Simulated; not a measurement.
Records of electronic-structure calculations.

```json
{"subject": "Polarisability and absorbance of two-dimensional WI2O2", "lattice_ang": [[3.8215, 0.0, 0.0], [0.0, 3.8216, 0.0], [0.0, 0.0, 20.44]], "atoms": [["W", 0.0, 0.0, 0.5], ["I", 0.0, 0.0, 0.6331], ["I", 0.0, 0.0, 0.3669], ["O", 0.5, 0.0, 0.5], ["O", 0.0, 0.5, 0.5]], "method": "DFT, PBE, plane-wave PAW, default files, scalar-relativistic, independent-particle optical response without local fields (and 2 further levels or steps)", "program": "unnamed code", "settings_of_one_run": "response mesh 14×14×1, line width 0.05 eV, carrier damping 0.05 eV, cutoff 420 eV, Fermi-Dirac occupations, smearing width 0.1 eV, geometry relaxed", "cost": "3 runs, 3.6 min in all on 4 threads of Arm Neoverse V2, shared host (the runs of this entry)", "notes": "Values taken over the cell’s volume include its vacuum. The program’s warnings: near symmetry operations not taken, optics band completion and optics on partly filled bands. The Fermi-Dirac width of 0.1 eV acts as an electron temperature of 1200 K in the carriers’ term. The carriers’ damping of 0.05 eV is typed, not computed; it shapes the response at the lowest energies. The run has no spin polarisation; magnetic order or correlation, untested here, could change the spectrum. Spin-orbit coupling is left out although heavy atoms are present.", "results": {"gap_on_the_path": "0 eV", "strongest_absorbance_peak": "1.66 eV", "peak_absorbance": "34.2 %"}}
```

[Logs are printed without paths, hosts, clocks, repeated set-up lines and the standing remarks that a program may print on its own settings, such as how far it seeks lower states.]

[Hosts, paths, dates, database ids (printed as entryN), source tags and the programs' standing remarks are cut or masked in the printed files.]
